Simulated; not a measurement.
**Kohn anomalies in ScS (Fm-3m)**

Wanted: frequencies of ScS (Fm-3m) solved wavevector by wavevector at several smearings.

Main program and level: unnamed code; DFT PBEsol, scalar-relativistic, plane waves, PAW; PAW set soft_1.

## Step 1: The starting structure

Symmetry: Fm-3m, No. 225, cubic system. The conventional cell has a = 5.166 Å, b = 5.166 Å, c = 5.166 Å, α = 90.00°, β = 90.00°, γ = 90.00°. Nearest to Sc lie 6 S at 2.58 Å. S has 6 Sc at 2.58 Å nearest. Farther neighbours and most contacts between anions are not listed.

## Step 2: Relaxation

Lattice constant and positions set the bands and the force constants, so the cell is relaxed first.

Input file input.yaml:

```yaml
crystal:
  lattice:
    - [0.0, 2.583, 2.583]
    - [2.583, 0.0, 2.583]
    - [2.583, 2.583, 0.0]
  atoms:
    - { symbol: Sc, position: [0.5, 0.5, 0.5] }
    - { symbol: S, position: [0.0, 0.0, 0.0] }
kpoints:
  mp_grid: { grid: [10, 10, 10] }
hamiltonian:
  xc: pbesol
  pseudopotentials: { kind: paw, paw: { folder: soft_1 }, xc_functional: pbe }
scf:
  occupations: { method: gaussian, width: 0.1 }
output:
  forces: true
  stress: true
  eigenvalues: true
  write_density: true
  write_potential: true
  elf: true
  volumetric_format: npy
relax:
  adjacent_minimum: "off"
  f_tol: 0.005
  max_steps: 80
  cell: { stress_tol: 0.05 }
```

The run is started by

```bash
$ dft run input.yaml --threads 4 --pin off --max-ram 12288MiB --backend cpu --events-out ev --progress --plain --runs-dir out
```

Numbers of over 12 decimals in the logs are rounded to 6 here.

The log of the run:

```text
[the first part of the log is left out]
  E_xc         = -176.038878
  E_vxc        = -191.593342  (∫ρ·V_xc dr)
  E_paw        = -1559.246897  (= ΣΔE_a)
  E_vpaw       = -182.184640  (= ΣTr[D̂ρ^β])
  E_aug_tail   = 0.000037  (compensation charges beyond the density's cutoff)
  E_ewald      = -1208.243091
  E_core_change = 0.190975  (= ΣΔE_core)
  E_smearing   = -0.004234  (= −TS)
  E_closure    = 0.000000  (closes the sum)
  Σ components = -3000.283671   (vs F -3000.283671, Δ=0.00e0)
--- Forces (eV/Å), atoms counted from 1 ---
  atom   1  Sc     0.00000000    -0.00000000     0.00000000
  atom   2  S     -0.00000000     0.00000000    -0.00000000
  max |Σ_I F_I| component: 1.55e-28 eV/Å
--- Stress (GPa, compression-positive) ---
       -0.002532       0.000000      -0.000000
        0.000000      -0.002532       0.000000
       -0.000000       0.000000      -0.002532
  P = ⅓ Tr σ = -0.0025 GPa (-0.025 kbar)
--- Band table (eV; the first three rows and the last of 47) ---
  k-point 0: bands = ["-37.5851", "-16.2881", "-16.2881", "-16.2881", "-3.1841", "9.4884", "9.4884", "9.4884", "12.0832", "12.0832", "12.0832", "12.6104", "12.6104", "15.1170", "20.9910", "22.8489", "22.8489"]
  k-point 1: bands = ["-37.5833", "-16.3093", "-16.2899", "-16.2899", "-3.0671", "8.7834", "9.1299", "9.1299", "12.2670", "12.2670", "12.2918", "13.0919", "13.0919", "15.6637", "20.8839", "22.6422", "22.6422"]
  k-point 2: bands = ["-37.5785", "-16.3640", "-16.2947", "-16.2947", "-2.7425", "7.4398", "8.4720", "8.4720", "12.5931", "12.6988", "12.6988", "14.1946", "14.1946", "16.7340", "20.3544", "21.8327", "21.8327"]
  k-point 46: bands = ["-37.5598", "-16.4222", "-16.3906", "-16.3636", "-1.8105", "6.3869", "6.9153", "7.0807", "12.4897", "13.8845", "14.3270", "14.8258", "14.9284", "18.6783", "20.1998", "20.2349", "21.6616"]
--- Relaxed structure (3 steps of the walk, 3 accepted, 1 SCFs on fresh bases) ---
  F+E_penalty+E_count = -3000.28367105 eV   max|allowed force component| = 8.244e-29 eV/Å   (the final SCF, on the basis selected at the relaxed cell)
  cell:  # Å, volume = 34.0787 Å³
    - [0, 2.573264, 2.573264]
    - [2.573264, 0, 2.573264]
    - [2.573264, 2.573264, 0]
  atoms:
    - { symbol: Sc, position: [0.500000, 0.500000, 0.500000] }
    - { symbol: S, position: [0, 0, 0] }
```

Wall time 2.5 s (4 threads of Arm Neoverse V1, shared host); peak memory 0.33 GiB.

This run has no spin polarisation although its electron count is odd.

The steps of the relaxation:

```csv
step,energy less that of the first step (eV),largest force component (eV/Å),pressure (GPa),volume (Å³)
1,0.0000,0.0000,-1.22,34.47
2,-0.0015,0.0000,0.12,34.04
3,-0.0015,0.0000,0.00,34.08
4,-0.0015,0.0000,0.00,34.08
```

The log counts 1 steps on a newly chosen plane-wave basis, not all of them marked here; energy and pressure can jump at such steps.

```csv
"conventional cell, symmetrised",before,after,change
a (Å),5.166,5.147,-0.4 %
b (Å),5.166,5.147,-0.4 %
c (Å),5.166,5.147,-0.4 %
volume (Å³/atom),17.23,17.04,-1.1 %
```

The relaxed structure:

```
Sc S
1.0
     0.00000    2.57326    2.57326
     2.57326    0.00000    2.57326
     2.57326    2.57326    0.00000
Sc S
1 1
Direct
  0.50000 0.50000 0.50000
  0.00000 0.00000 0.00000
```

Numbers from this step:

- pressure: -0.002532 GPa
- volume per atom: 17.04 Å³/atom
- metallic on mesh: yes
- gap on the k-mesh: 0 eV

Electrostatic potential energy in the ac plane of the conventional cell at fractional y = 0.000, with atoms of Sc and S within 0.2 Å of it. With pseudopotentials it is smooth inside the atoms' cores, unlike the true potential.

Ten even steps from '0' (-44 eV) to '9' (13 eV), each cell a mean:
```
22798400269842
36898643589974
89999887899998
89999999999999
67899876899986
13799622489852
01688323269730
02698422279840
35899743689864
78999988999988
99999998999999
68999866789987
24898521379962
32697300168832
```
Columns run along a (5.1 Å; values clipped at the 3rd and 97th percentile), rows up along c (5.1 Å), edges of the conventional cell, whose origin can differ from the input's. Atoms in or near the plane, at fractional coordinates: Sc at (0.50, 0.00), Sc at (0.00, 0.50), S at (0.00, 0.00), S at (0.50, 0.50).

Valence density in the ac plane of the conventional cell at fractional y = 0.000, with atoms of Sc and S within 0.2 Å of it. It is the smooth field of the valence electrons, not physical close to the nuclei.

Ten even steps from '_' (0.1 e/Å³) to '@' (8.1 e/Å³), each cell a mean:
```
__..______::##%%==______..__
..__________::--..________..
____________________________
____________________________
..__________________________
++::________......______..==
@@++..____..____..______--%%
%%==______..____..______::##
--..________....__________::
____________________________
____________________________
______________..____________
....______..==++::________..
__..______--%%@@++..____..__
```
Columns run along a (5.1 Å), rows up along c (5.1 Å), edges of the conventional cell, whose origin can differ from the input's. Atoms in or near the plane, at fractional coordinates: Sc at (0.50, 0.00), Sc at (0.00, 0.50), S at (0.00, 0.00), S at (0.50, 0.50).

ELF in the ac plane of the conventional cell at fractional y = 0.000, with atoms of Sc and S within 0.2 Å of it. It is the smooth field of the valence electrons, not physical close to the nuclei.

Ten even steps from '0' (0.08) to '9' (0.82), each cell a mean:
```
17951653732893
89940366511799
98620011101578
22112455531112
42016999983013
66228975895157
16429810595163
37328931795165
65117998994036
11015789862001
55311122211245
99830134201699
58951576622897
05951631642981
```
Columns run along a (5.1 Å), rows up along c (5.1 Å), edges of the conventional cell, whose origin can differ from the input's. Atoms in or near the plane, at fractional coordinates: Sc at (0.50, 0.00), Sc at (0.00, 0.50), S at (0.00, 0.00), S at (0.50, 0.50).

The largest force is now zero by symmetry and the largest stress component 0.0025 GPa, small enough for phonons.

## Step 3: Wavevectors along a line: Fermi–Dirac smearing of 0.1 eV

The smearing blurs the Fermi surface that screens the phonons; a Fermi–Dirac width is an electronic temperature.

Input file input.yaml:

```yaml
crystal:
  lattice:
    - [0.0, 2.573264095, 2.573264095]
    - [2.573264095, 0.0, 2.573264095]
    - [2.573264095, 2.573264095, 0.0]
  atoms:
    - { symbol: Sc, position: [0.5, 0.5, 0.5] }
    - { symbol: S, position: [0.0, 0.0, 0.0] }
kpoints:
  mp_grid: { grid: [16, 16, 16] }
hamiltonian:
  xc: pbesol
  pseudopotentials: { kind: paw, paw: { folder: soft_1 }, xc_functional: pbe }
scf:
  occupations: { method: fermi_dirac, width: 0.1 }
output:
  eigenvalues: true
phonons:
  method: dfpt
  qpoints:
    - [0, 0, 0]
    - [0.0625, 0.0, 0.0625]
    - [0.1875, 0.0, 0.1875]
    - [0.3125, 0.0, 0.3125]
    - [0.4375, 0.0, 0.4375]
```

The log of the run:

```text
[...]
Crystal: 2 atoms, lattice volume = 34.079 Å³
Basis set: ecut = 420 eV, 645 PW (Γ), exchange–correlation on 50×50×50 points (8 copies of the dense FFT grid, shifted against one another)
Bands: 13, of which v1, the nominal top of the filled ones, is band 9 counted from 1 (8 counted from 0)
Symmetry: 48 space group operations
k-points: 145 of 4096
[...]
SCF iter   1: F=—  HF=-3000.402345 eV  |F-HF|=—  |Δ(HF+E_count)|=         —  Δρ=3.11e-2  dr2=4.00e-1  ethr=3.10e-3  ⟨swp⟩=6.0  Hψ=25634  notcnv=0
automatic band count: the SCF goes on with 17 bands, as 13 were too few: the levels above may hold too much charge
[...]
SCF iter   2: F=—  HF=-3000.347091 eV  |F-HF|=—  |Δ(HF+E_count)|=   5.53e-2  Δρ=1.98e-2  dr2=1.84e-1  ethr=2.35e-3  ⟨swp⟩=2.0  Hψ=4454  notcnv=0  defer=34
[...]
SCF iter   8: F=-3000.298987 eV  HF=-3000.298987 eV  |F-HF|=1.36e-12  |Δ(HF+E_count)|=  1.14e-11  Δρ=2.40e-8  dr2=1.45e-13  ethr=1.00e-12  ⟨swp⟩=9.0  Hψ=10007  notcnv=0
SCF 1 converged in 8 iterations: F = -3000.298987 eV  dr2 = 1.45e-13
[...]
NSCF: frozen V_eff on 145 k-points
[...]
DFPT response loops at q = (0, 0, 0) (fractional): preconditioner auto → Kerker (q_TF=auto, 2.430 Å⁻¹) (partly filled bands, converged f_vac=0.000); β = 1.00, the filter's whole step (`scf.mixing.beta` (0.50) is not read by the response loops under this deck's `scf.mixing.preconditioner`; to damp them name `kerker` or `kerker_dos`, under which they read `scf.mixing.beta`, and type it under 1.00, their step now; both keys bind the ground state too); Broyden in place of MSR1
[...]
SCF converged after 8 iterations
Free energy (F): -3000.298987 eV
[...]
Internal energy: -3000.265987 eV  (E = F + TS)
E sigma→0 (E₀):  -3000.282487 eV
Entropy (-TS):   -0.033001 eV (-16.500 meV/atom)
Fermi energy:    12.429242 eV
[...]
--- Band table (eV; the first three rows and the last of 145) ---
  k-point 0: bands = [... 5 lower, 9.4902, 9.4902, 9.4902, 12.0832, 12.0832, 12.0832, 12.6103, 12.6103, ... 4 higher]
  k-point 1: bands = [... 5 lower, 9.1846, 9.3349, 9.3349, 12.1627, 12.1627, 12.1833, 12.8069, 12.8069, ... 4 higher]
  k-point 2: bands = [... 5 lower, 8.4705, 8.9731, 8.9731, 12.3545, 12.3545, 12.3660, 13.3325, 13.3325, ... 4 higher]
  k-point 144: bands = [... 5 lower, 6.6217, 6.6217, 6.9819, 13.2413, 13.2413, 14.4078, 14.8262, 14.8689, ... 4 higher]
--- Phonons (Γ-DFPT): 2 representative perturbations + reference (Σ response iterations 6) ---
  ASR residual: 3.111e-4 → 0.000e0 eV/Å²; symmetrization residual: 4.717e-7 eV/Å²
  ASR residual per site (eV/Å²): 3.11e-4 3.37e-6
  Γ frequencies (cm⁻¹): 0.00 0.00 0.00 324.55 324.55 324.55
  non-analytic LO–TO correction: not included (Born effective charges unavailable; polar crystals: no LO–TO splitting at Γ)
--- Phonons (arbitrary-q DFPT): 5 explicit q-points ---
  q = [0, 0, 0] (of the zone-centre solve; hermiticity 1.30e-7, symmetrization 2.78e-13): -0.00 0.00 0.00 324.55 324.55 324.55
  q = [0.0625, 0, 0.0625] (4 solved perturbations in 3616 linear systems a pass and spin channel, the states on 1160 of 4096 k-point pairs; hermiticity 8.92e-8, symmetrization 1.82e-11): 25.16 25.16 67.16 322.59 325.32 325.32
[...]
sum rule: each row above includes the acoustic sum rule's correction from the zone centre's row sums; it moved no ω² by more than (1.37 cm⁻¹)²
```

Run time: 3 min. Hardware: 4 threads; peak memory 1.6 GiB; 12 min of CPU time.

Reading the cycles: dr2 is the Hartree energy of the density residual (eV), the measure of convergence; HF is the Harris–Foulkes estimate of the energy, which meets the free energy F at convergence.

Each wavevector solved by linear response. Frequency against |q| along the line:

```csv
|q| along the line (Å⁻¹),mode 1 = mode 2 (cm⁻¹),mode 3 (cm⁻¹),mode 4 (cm⁻¹),mode 5 (cm⁻¹),mode 6 (cm⁻¹)
0.000,0,0,325,325,325
0.153,25.2,67.2,323,325,325
0.458,72.5,168,302,327,327
0.763,104,155,311,325,325
1.068,114,124,325,325,335
```

## Step 4: Phonons along a line: Fermi–Dirac smearing of 0.25 eV

Each wavevector is solved by itself, so no interpolation smooths a dip of the branch.

Changes to input.yaml since step 3:

```diff
@@ -14,3 +14,3 @@
 scf:
-  occupations: { method: fermi_dirac, width: 0.1 }
+  occupations: { method: fermi_dirac, width: 0.25 }
 output:
```

Wider smearing eases the sum over k-points of a metal but moves the result away from its zero-temperature value.

The log of the run:

```text
band count auto-derived: 14 (N_el = 17.0; filled up to band 9; 13 by the electrons, moments and atoms)
[...]
Crystal: 2 atoms, lattice volume = 34.079 Å³
Basis set: ecut = 420 eV, 645 PW (Γ), exchange–correlation on 50×50×50 points (8 copies of the dense FFT grid, shifted against one another)
Bands: 14, of which v1, the nominal top of the filled ones, is band 9 counted from 1 (8 counted from 0)
Symmetry: 48 space group operations
k-points: 145 of 4096
[...]
SCF iter   1: F=—  HF=-3000.499161 eV  |F-HF|=—  |Δ(HF+E_count)|=         —  Δρ=3.18e-2  dr2=4.27e-1  ethr=3.10e-3  ⟨swp⟩=5.5  Hψ=11213  notcnv=0
[...]
SCF iter   8: F=-3000.386850 eV  HF=-3000.386850 eV  |F-HF|=4.55e-13  |Δ(HF+E_count)|=  4.55e-13  Δρ=2.39e-8  dr2=2.33e-13  ethr=1.00e-12  ⟨swp⟩=6.2  Hψ=8461  notcnv=0
SCF 1 converged in 8 iterations: F = -3000.386850 eV  dr2 = 2.33e-13
[...]
SCF converged after 8 iterations
Free energy (F): -3000.386850 eV
[...]
Internal energy: -3000.176698 eV  (E = F + TS)
E sigma→0 (E₀):  -3000.281774 eV
Entropy (-TS):   -0.210152 eV (-105.076 meV/atom)
Fermi energy:    12.380292 eV
[...]
--- Band table (eV; the first three rows and the last of 145) ---
  k-point 0: bands = [... 5 lower, 9.4910, 9.4910, 9.4910, 12.0988, 12.0988, 12.0988, 12.6292, 12.6292, ... 1 higher]
  k-point 1: bands = [... 5 lower, 9.1859, 9.3364, 9.3364, 12.1783, 12.1783, 12.1983, 12.8252, 12.8252, ... 1 higher]
  k-point 2: bands = [... 5 lower, 8.4721, 8.9758, 8.9758, 12.3708, 12.3708, 12.3802, 13.3500, 13.3500, ... 1 higher]
  k-point 144: bands = [... 5 lower, 6.6237, 6.6237, 6.9846, 13.2570, 13.2570, 14.4258, 14.8527, 14.8931, ... 1 higher]
[...]
ASR residual: 2.403e-3 → 0.000e0 eV/Å²; symmetrization residual: 1.037e-6 eV/Å²
  ASR residual per site (eV/Å²): 2.40e-3 1.63e-4
  Γ frequencies (cm⁻¹): 0.00 0.00 0.00 320.27 320.27 320.27
[...]
--- Phonons (arbitrary-q DFPT): 5 explicit q-points ---
[...]
```

The job ended after 3.5 min (4 threads; peak memory 1.6 GiB).

Each wavevector solved by linear response. Table of frequency by |q| along the line:

```csv
|q| along the line (Å⁻¹),mode 1 = mode 2 (cm⁻¹),mode 3 (cm⁻¹),mode 4 (cm⁻¹),mode 5 (cm⁻¹),mode 6 (cm⁻¹)
0.000,0,0,320,320,320
0.153,25.7,67.0,318,321,321
0.458,72.3,168,299,322,322
0.763,102,156,309,322,322
1.068,110,118,322,322,332
```

Against step 3 (now smearing width 0.25 eV), the free energy moves by -43.9 meV an atom.

(Continued in part 2 of 2.)

[Logs are printed without paths, hosts, clocks, repeated set-up lines and the standing remarks that a program may print on its own settings, such as how far it seeks lower states.]

[Hosts, paths, dates, database ids (printed as entryN), source tags and the programs' standing remarks are cut or masked in the printed files.]
